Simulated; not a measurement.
# Angle-resolved view of the (111) face of fcc Pt (6-atom slab), part 3 of 3

Aim: the bands that angle-resolved photoemission would see on the (111) face of fcc Pt (6-atom slab), and the vacuum level. Spin–orbit coupling is left out of the bands unless a step names it.

What experiments report for this system:
- Work function, clean Pt(111): 5.77 eV (clean metal surface, literature; Literature value cited from prior work). Quoted in “Low-Energy Electron Reflectivity of Graphene on Copper and other Substrates”, 2013, arxiv:1303.2904.
- Core-level shift, Pt 4f7/2 surface component relative to bulk, surface at lower binding energy (clean surface): 0.35 eV (XPS, 200 eV photons; sputtered, oxygen-treated and annealed single crystal; C 1s shows some adsorbed carbon, so the surface may not be perfectly clean). “Upgrade of the SPECIES beamline at the MAX IV Laboratory”, 2021, pmc:7941297.
- Core-level shift, Pt 4f7/2 surface component, magnitude of shift to lower binding energy relative to bulk: 0.41 eV (synchrotron XPS, 125 eV photons; clean Pt(111) single crystal, sharp 1x1 LEED). “Site-dependent charge transfer at the Pt(111)-ZnPc interface and the effect of iodine”, 2014, arxiv:1404.7832.

DFT, PBEsol, plane-wave PAW, scalar-relativistic; PAW set soft_1.

So far, work function, upper face (eV): step 2 (relaxing the atoms) 5.86; step 3 (layer-resolved bands, DOS and potential) 5.83.

## 4. Z+1 stand-in on atom 1

System of this step: Pt23Au. The cell holds 24 atoms: 1 Au and 23 Pt. Its edges and angles: a = 5.546 Å, b = 5.546 Å, c = 27.321 Å, α = 90.0°, β = 90.0°, γ = 60.0°. It derives from Pt. Regions: L1, 4 atoms (1 Au and 3 Pt); L2, 4 atoms (4 Pt); L3, 4 atoms (4 Pt); mid, 4 atoms (4 Pt); rest, 8 atoms (8 Pt). Vacuum lies along c.

An atom with a screened core hole acts much like the next element, so total energies with that element on different sites give core-level shifts. The cell is repeated 2×2×1 to part the stand-in from its images.

File input.yaml:

```yaml
crystal:
  lattice:
    - [5.5462627489, 1.0e-10, 0.0]
    - [2.7731313744, 4.8032044367, 0.0]
    - [0.0, 0.0, 27.3212614285]
  atoms:
    - { symbol: Au, position: [0.0, 0.0, 0.7068896265] }
    - { symbol: Pt, position: [0.0, 0.5, 0.7068896265] }
    - { symbol: Pt, position: [0.5, 0.0, 0.7068896265] }
    - { symbol: Pt, position: [0.5, 0.5, 0.7068896265] }
    - { symbol: Pt, position: [0.1666666667, 0.1666666667, 0.6235990271] }
    - { symbol: Pt, position: [0.1666666667, 0.6666666667, 0.6235990271] }
    - { symbol: Pt, position: [0.6666666667, 0.1666666667, 0.6235990271] }
    - { symbol: Pt, position: [0.6666666667, 0.6666666667, 0.6235990271] }
    - { symbol: Pt, position: [0.3333333333, 0.3333333333, 0.54143755] }
    - { symbol: Pt, position: [0.3333333333, 0.8333333333, 0.54143755] }
    - { symbol: Pt, position: [0.8333333333, 0.3333333333, 0.54143755] }
    - { symbol: Pt, position: [0.8333333333, 0.8333333333, 0.54143755] }
    - { symbol: Pt, position: [0.0, 0.0, 0.45856245] }
    - { symbol: Pt, position: [0.0, 0.5, 0.45856245] }
    - { symbol: Pt, position: [0.5, 0.0, 0.45856245] }
    - { symbol: Pt, position: [0.5, 0.5, 0.45856245] }
    - { symbol: Pt, position: [0.1666666667, 0.1666666667, 0.3764009729] }
    - { symbol: Pt, position: [0.1666666667, 0.6666666667, 0.3764009729] }
    - { symbol: Pt, position: [0.6666666667, 0.1666666667, 0.3764009729] }
    - { symbol: Pt, position: [0.6666666667, 0.6666666667, 0.3764009729] }
    - { symbol: Pt, position: [0.3333333333, 0.3333333333, 0.2931103735] }
    - { symbol: Pt, position: [0.3333333333, 0.8333333333, 0.2931103735] }
    - { symbol: Pt, position: [0.8333333333, 0.3333333333, 0.2931103735] }
    - { symbol: Pt, position: [0.8333333333, 0.8333333333, 0.2931103735] }
kpoints:
  mp_grid: { grid: [12, 12, 1] }
scf:
  occupations: { method: fermi_dirac, width: 0.05 }
  n_extra_bands: 10
hamiltonian:
  xc: pbesol
  pseudopotentials: { kind: paw, paw: { folder: soft_1 }, xc_functional: pbe }
output:
  forces: true
  write_potential: true
  volumetric_format: []
efield:
  axis: 3
  dipole_correction: true
```

Started as:

```
$ dft run input.yaml --threads 8 --pin off --max-ram 22528MiB --backend cpu --events-out ev --progress --plain --runs-dir out
```

Numbers of over 12 decimals in the logs are rounded to 6 here.

Output:

```text
[...]
Crystal: 24 atoms, lattice volume = 727.834 Å³
Basis set: ecut = 420 eV, 14275 PW (Γ), exchange–correlation on 80×80×384 points (8 copies of the dense FFT grid, shifted against one another)
Bands: 227, of which v1, the nominal top of the filled ones, is band 217 counted from 1 (216 counted from 0)
Symmetry: 6 space group operations
[...]
k-points: 19 of 144 (time reversal used)
[...]
SCF iter   1: F=—  HF=-297876.886869 eV  |F-HF|=—  |Δ(HF+E_count)|=         —  Δρ=6.77e-2  dr2=4.94e1  ethr=3.10e-3  p=0.000 e·Å  D=2.29e-7 V/Å  ΔV_dip=-0.00 eV  dr2_dipole=2.88e-1  V_vac-E_F(+/−)=4.70/4.70 eV  ⟨swp⟩=7.1  Hψ=16658  notcnv=0
efield: sawtooth ramp at fractional position 0.9500 (placed from the atoms, in the widest stretch of the axis that holds none; the zero of the levels goes with the place), width 0.1000; the density the first Hamiltonian is built on has a dipole p = 0.000 e·Å; the dipole correction subtracts the counter field D = 2.29e-7 V/Å, which shifts the + side's vacuum level by -0.00 eV against the − side's; the planar-averaged density in the ramp window peaks in size at 9.9e-6 e/Å³
[...]
SCF iter   2: F=—  HF=-297874.518587 eV  |F-HF|=—  |Δ(HF+E_count)|=    2.37e0  Δρ=5.71e-2  dr2=2.65e1  ethr=3.10e-3  p=0.007 e·Å  D=1.62e-3 V/Å  ΔV_dip=-0.04 eV  dr2_dipole=1.34e-1  V_vac-E_F(+/−)=5.89/5.93 eV  ⟨swp⟩=3.1  Hψ=11979  notcnv=0
[...]
SCF iter  14: F=-297866.822996 eV  HF=-297866.822996 eV  |F-HF|=7.57e-10  |Δ(HF+E_count)|=   6.11e-8  Δρ=1.22e-6  dr2=3.45e-8  ethr=2.31e-11  p=0.013 e·Å  D=3.30e-3 V/Å  ΔV_dip=-0.09 eV  dr2_dipole=2.03e-11  V_vac-E_F(+/−)=5.74/5.84 eV  ⟨swp⟩=9.8  Hψ=31939  notcnv=0
SCF 1 converged in 14 iterations: F = -297866.822996 eV  dr2 = 3.45e-8
[...]
SCF converged after 14 iterations
Free energy (F): -297866.822996 eV
[...]
Internal energy: -297866.441047 eV  (E = F + TS)
E sigma→0 (E₀):  -297866.632021 eV
Entropy (-TS):   -0.381949 eV (-15.915 meV/atom)
Fermi energy:    8.600508 eV
Dipole field:    D = 0.003304 V/Å  (p = 0.013289 e·Å, saw-weighted, corrected)
Work function:   Φ+ = 5.7448 eV   Φ− = 5.8351 eV
Levels:          The Fermi level and band energies are counted from a zero that moves with the ramp; work functions are not
[...]
--- Forces (eV/Å), atoms counted from 1 ---
  atom   1  Au    -0.00000000     0.00000000     1.09133407
  atom   2  Pt    -0.00473580     0.00273422    -0.13355175
  atom   3  Pt     0.00000000    -0.00546843    -0.13355175
  atom   4  Pt     0.00473580     0.00273422    -0.13355175
  atom   5  Pt     0.15937489     0.09201514    -0.16800535
  atom   6  Pt     0.00000000    -0.18403028    -0.16800535
  atom   7  Pt    -0.15937489     0.09201514    -0.16800535
  atom   8  Pt     0.00000000     0.00000000     0.09976656
  atom   9  Pt     0.00000000     0.00000000    -0.43617915
  atom  10  Pt    -0.00738935     0.00426624    -0.13891132
  atom  11  Pt     0.00000000    -0.00853249    -0.13891132
  atom  12  Pt     0.00738935     0.00426624    -0.13891132
  atom  13  Pt     0.00000000     0.00000000     0.15978335
  atom  14  Pt    -0.00320744     0.00185182     0.15232626
  atom  15  Pt     0.00000000    -0.00370364     0.15232626
  atom  16  Pt     0.00320744     0.00185182     0.15232626
  atom  17  Pt    -0.00057465    -0.00033177    -0.00020535
  atom  18  Pt    -0.00000000     0.00066355    -0.00020535
  atom  19  Pt     0.00057465    -0.00033177    -0.00020535
  atom  20  Pt    -0.00000000    -0.00000000     0.00242460
  atom  21  Pt    -0.00000000     0.00000000    -0.00604419
  atom  22  Pt     0.00973517    -0.00562060    -0.01535549
  atom  23  Pt    -0.00000000     0.01124120    -0.01535549
  atom  24  Pt    -0.00973517    -0.00562060    -0.01535549
  max |Σ_I F_I| component: 2.37e-5 eV/Å
--- Band table (eV; the first three rows and the last of 19) ---
  k-point 0: bands = [... 213 lower, 8.8702, 8.8702, 8.9615, 8.9877, 9.0033, 9.0033, 9.0763, 9.1617, ... 6 higher]
  k-point 1: bands = [... 213 lower, 8.8060, 8.8415, 8.8710, 8.8802, 8.9394, 8.9712, 9.0448, 9.0491, ... 6 higher]
  k-point 2: bands = [... 213 lower, 8.6155, 8.6366, 8.6979, 8.7159, 8.8032, 8.8786, 8.9489, 8.9763, ... 6 higher]
  k-point 18: bands = [... 213 lower, 8.1573, 8.1635, 8.1846, 8.2416, 8.2575, 8.2904, 8.3401, 8.3660, ... 6 higher]
```

It took 2.1 min on 8 threads of Arm Neoverse V1, shared host; peak memory 7.2 GiB; 17 min of CPU time.

This step gave:

| Property | Result |
| --- | --- |
| free energy | -297866.8230 eV |
| energy at zero smearing | -297866.6320 eV |
| smearing term TS | 0.3819 eV |
| Fermi energy | 8.601 eV |
| symmetry operations | 6 |

## 5. Z+1 stand-in on atom 5

System of this step: Pt23Au. The cell holds 24 atoms: 23 Pt and 1 Au. Cell: a = 5.546 Å, b = 5.546 Å, c = 27.321 Å, α = 90.0°, β = 90.0°, γ = 60.0°. It derives from Pt. Regions: L1, 4 atoms (4 Pt); L2, 4 atoms (1 Au and 3 Pt); L3, 4 atoms (4 Pt); mid, 4 atoms (4 Pt); rest, 8 atoms (8 Pt). Vacuum lies along c.

The same swap on atom 5.

Edit input.yaml of step 4 so:

```diff
@@ -6,3 +6,3 @@
   atoms:
-    - { symbol: Au, position: [0.0, 0.0, 0.7068896265] }
+    - { symbol: Pt, position: [0.0, 0.0, 0.7068896265] }
     - { symbol: Pt, position: [0.0, 0.5, 0.7068896265] }
@@ -10,3 +10,3 @@
     - { symbol: Pt, position: [0.5, 0.5, 0.7068896265] }
-    - { symbol: Pt, position: [0.1666666667, 0.1666666667, 0.6235990271] }
+    - { symbol: Au, position: [0.1666666667, 0.1666666667, 0.6235990271] }
     - { symbol: Pt, position: [0.1666666667, 0.6666666667, 0.6235990271] }
```

Output:

```text
[...]
Crystal: 24 atoms, lattice volume = 727.834 Å³
Basis set: ecut = 420 eV, 14275 PW (Γ), exchange–correlation on 80×80×384 points (8 copies of the dense FFT grid, shifted against one another)
Bands: 227, of which v1, the nominal top of the filled ones, is band 217 counted from 1 (216 counted from 0)
Symmetry: 6 space group operations
[...]
k-point 0: bands = [... 213 lower, 8.9196, 8.9196, 8.9686, 8.9789, 9.1284, 9.1284, 9.1450, 9.1776, ... 6 higher]
  k-point 1: bands = [... 213 lower, 8.8312, 8.8463, 8.8918, 8.9526, 8.9826, 8.9902, 9.0322, 9.0749, ... 6 higher]
  k-point 2: bands = [... 213 lower, 8.5814, 8.6163, 8.7134, 8.7376, 8.8129, 8.8866, 8.9127, 8.9434, ... 6 higher]
  k-point 18: bands = [... 213 lower, 8.1294, 8.1303, 8.1743, 8.1998, 8.2420, 8.2683, 8.3180, 8.3229, ... 6 higher]
[key lines of the parts left out:]
SCF converged after 14 iterations
Free energy (F): -297866.528705 eV
Fermi energy:    8.568358 eV
Dipole field:    D = 0.000058 V/Å  (p = 0.000232 e·Å, saw-weighted, corrected)
Work function:   Φ+ = 5.8409 eV   Φ− = 5.8425 eV
```

It took 2.1 min on 8 threads; peak memory 7.1 GiB; 17 min of CPU time.

This step gave:

```yaml
free_energy: -297866.5287 eV
energy_at_zero_smearing: -297866.3458 eV
smearing_term_ts: 0.3659 eV
fermi_energy: 8.568 eV
```

## 6. Z+1 stand-in on atom 9

System of this step: Pt23Au. The cell holds 24 atoms: 23 Pt and 1 Au. Cell: a = 5.546 Å, b = 5.546 Å, c = 27.321 Å, α = 90.0°, β = 90.0°, γ = 60.0°. It derives from Pt. Regions: L1, 4 atoms (4 Pt); L2, 4 atoms (4 Pt); L3, 4 atoms (1 Au and 3 Pt); mid, 4 atoms (4 Pt); rest, 8 atoms (8 Pt). Vacuum lies along c.

The same swap on atom 9.

Edit input.yaml of step 5 so:

```diff
@@ -10,3 +10,3 @@
     - { symbol: Pt, position: [0.5, 0.5, 0.7068896265] }
-    - { symbol: Au, position: [0.1666666667, 0.1666666667, 0.6235990271] }
+    - { symbol: Pt, position: [0.1666666667, 0.1666666667, 0.6235990271] }
     - { symbol: Pt, position: [0.1666666667, 0.6666666667, 0.6235990271] }
@@ -14,3 +14,3 @@
     - { symbol: Pt, position: [0.6666666667, 0.6666666667, 0.6235990271] }
-    - { symbol: Pt, position: [0.3333333333, 0.3333333333, 0.54143755] }
+    - { symbol: Au, position: [0.3333333333, 0.3333333333, 0.54143755] }
     - { symbol: Pt, position: [0.3333333333, 0.8333333333, 0.54143755] }
```

Output:

```text
[...]
Crystal: 24 atoms, lattice volume = 727.834 Å³
Basis set: ecut = 420 eV, 14275 PW (Γ), exchange–correlation on 80×80×384 points (8 copies of the dense FFT grid, shifted against one another)
Bands: 227, of which v1, the nominal top of the filled ones, is band 217 counted from 1 (216 counted from 0)
Symmetry: 6 space group operations
[...]
k-point 0: bands = [... 213 lower, 8.8990, 8.8990, 8.9686, 8.9794, 9.1125, 9.1264, 9.1264, 9.1718, ... 6 higher]
  k-point 1: bands = [... 213 lower, 8.8141, 8.8286, 8.8910, 8.9554, 8.9796, 8.9935, 9.0374, 9.0631, ... 6 higher]
  k-point 2: bands = [... 213 lower, 8.5904, 8.6154, 8.7266, 8.7824, 8.7991, 8.8758, 8.8985, 8.9343, ... 6 higher]
  k-point 18: bands = [... 213 lower, 8.1398, 8.1452, 8.1636, 8.1842, 8.1963, 8.2514, 8.2813, 8.3037, ... 6 higher]
[key lines of the parts left out:]
SCF converged after 14 iterations
Free energy (F): -297866.432356 eV
Fermi energy:    8.567203 eV
Dipole field:    D = -0.000491 V/Å  (p = -0.001975 e·Å, saw-weighted, corrected)
Work function:   Φ+ = 5.8547 eV   Φ− = 5.8413 eV
```

It took 2.1 min on 8 threads; peak memory 7.2 GiB.

Numbers from this step:

```
free energy             : -297866.4324 eV
energy at zero smearing : -297866.2540 eV
smearing term TS        : 0.3568 eV
Fermi energy            : 8.567 eV
```

## 7. Z+1 stand-in on atom 13

System of this step: Pt23Au. The cell holds 24 atoms: 23 Pt and 1 Au. Cell: a = 5.546 Å, b = 5.546 Å, c = 27.321 Å, α = 90.0°, β = 90.0°, γ = 60.0°. It derives from Pt. Regions: L1, 4 atoms (4 Pt); L2, 4 atoms (4 Pt); L3, 4 atoms (4 Pt); mid, 4 atoms (1 Au and 3 Pt); rest, 8 atoms (8 Pt). Vacuum lies along c.

The same swap on atom 13.

Edit input.yaml of step 6 so:

```diff
@@ -14,3 +14,3 @@
     - { symbol: Pt, position: [0.6666666667, 0.6666666667, 0.6235990271] }
-    - { symbol: Au, position: [0.3333333333, 0.3333333333, 0.54143755] }
+    - { symbol: Pt, position: [0.3333333333, 0.3333333333, 0.54143755] }
     - { symbol: Pt, position: [0.3333333333, 0.8333333333, 0.54143755] }
@@ -18,3 +18,3 @@
     - { symbol: Pt, position: [0.8333333333, 0.8333333333, 0.54143755] }
-    - { symbol: Pt, position: [0.0, 0.0, 0.45856245] }
+    - { symbol: Au, position: [0.0, 0.0, 0.45856245] }
     - { symbol: Pt, position: [0.0, 0.5, 0.45856245] }
```

Output:

```text
[...]
Crystal: 24 atoms, lattice volume = 727.834 Å³
Basis set: ecut = 420 eV, 14275 PW (Γ), exchange–correlation on 80×80×384 points (8 copies of the dense FFT grid, shifted against one another)
Bands: 227, of which v1, the nominal top of the filled ones, is band 217 counted from 1 (216 counted from 0)
Symmetry: 6 space group operations
[...]
k-point 0: bands = [... 213 lower, 8.8990, 8.8990, 8.9686, 8.9794, 9.1125, 9.1264, 9.1264, 9.1718, ... 6 higher]
  k-point 1: bands = [... 213 lower, 8.8141, 8.8286, 8.8910, 8.9554, 8.9796, 8.9935, 9.0374, 9.0631, ... 6 higher]
  k-point 2: bands = [... 213 lower, 8.5904, 8.6154, 8.7266, 8.7824, 8.7991, 8.8758, 8.8985, 8.9343, ... 6 higher]
  k-point 18: bands = [... 213 lower, 8.1398, 8.1452, 8.1636, 8.1842, 8.1963, 8.2513, 8.2813, 8.3037, ... 6 higher]
[key lines of the parts left out:]
SCF converged after 14 iterations
Free energy (F): -297866.432356 eV
Fermi energy:    8.567201 eV
Dipole field:    D = 0.000479 V/Å  (p = 0.001928 e·Å, saw-weighted, corrected)
Work function:   Φ+ = 5.8414 eV   Φ− = 5.8545 eV
```

Wall time 1.9 min (8 threads); peak memory 7.2 GiB; 15 min of CPU time.

## 8. Shifts from the Z+1 runs

An atom with a screened core hole acts like the next element, so the difference of two such total energies is the shift between the two sites; positive is more bound. Shifts count from the last listed atom of each element.

```csv
atom,region,replaced by,shell meant,free energy (eV),shift (eV)
Pt1,layer 1,Au,4f,-297866.823,-0.39
Pt5,layer 2,Au,4f,-297866.529,-0.10
Pt9,layer 3,Au,4f,-297866.432,-0.00
Pt13,middle,Au,4f,-297866.432,+0.00
```

The stand-in's nearest image is 5.5 Å away. The method gives no absolute levels and the same shift for every shell of an atom. Sites with equal energies can be equivalent by symmetry.

## 9. Results

| Property | Result |
| --- | --- |
| work function | 5.83 eV |
| states held at the top | -0.23 eV at Γ (48 % on each face); 0.59 eV at M (50 % on each face); 0.60 eV at M (48 % on each face); -2.92 eV at K (49 % on each face) |
| Pt 5d centre of the filled part above −10 eV, from the plotted curve, layer 3 | -3.41 eV |
| Pt 5d centre of the filled part above −10 eV, from the plotted curve, middle | -3.41 eV |
| Pt 5d centre of the filled part above −10 eV, from the plotted curve, layer 1 | -2.71 eV |
| Pt core shifts among the listed atoms, from the last listed one | -0.39 to +0.00 eV |

The Fermi level of the (111) face of fcc Pt (6-atom slab) lies 5.83 eV below the vacuum. 6 levels of weight over 0.3 between −3.0 and 3.0 eV at the labelled points keep to the outer layers (over 36 % in the top region, under 6 % in the middle), as surface states do (in so thin a slab a quantum-well level with a node in the middle can look the same); of these the nearest to the zero is at -0.23 eV (Γ). Core shifts by the Z+1 route: Pt -0.39 to +0.00 eV. Among the sites run, the most bound Pt 4f level is that of Pt13 (middle), tied with Pt9, bonded to 12 Pt; the least bound, 0.39 eV shallower, that of Pt1 (layer 1), bonded to 9 Pt. At 21.2 eV the valence spectrum has its highest listed peaks within 10.8 eV at 0.3 eV (Pt 5d), 1.4 eV (Pt 5d), 2.0 eV (Pt 5d), 3.5 eV (Pt 5d) and 5.7 eV (Pt 5d). At 1486.7 eV the valence spectrum has its highest listed peaks within 11.5 eV at 0.3 eV (Pt 5d), 1.4 eV (Pt 5d), 2.0 eV (Pt 5d), 3.5 eV (Pt 5d) and 5.8 eV (Pt 5d). The shell named is the one with most of the intensity, cross sections included, not always the one with most states there. Against experiment, the work function is 5.83 eV here and 5.77 eV measured (quoted in “Low-Energy Electron Reflectivity of Graphene on Copper and other Substrates”, 2013, arxiv:1303.2904), 0.06 eV higher in the calculation. Small or evenly spaced maxima in the DOS and spectra can be ripples of the k-mesh or the slab's few quantum-well levels. Spin–orbit coupling is left out, which matters for the heavy atoms here. The slab's own atoms span 11.3 Å, so bulk bands appear as a few quantum-well levels, and states of the two faces can mix.

[Logs are printed without paths, hosts, clocks, repeated set-up lines and the standing remarks that a program may print on its own settings, such as how far it seeks lower states.]

[Hosts, paths, dates, database ids (printed as entryN), source tags and the programs' standing remarks are cut or masked in the printed files.]

[Maps of the electrostatic potential energy from the program leave out the sawtooth potential of an applied field or a dipole correction, so their vacuum need not be flat; work functions include it.]
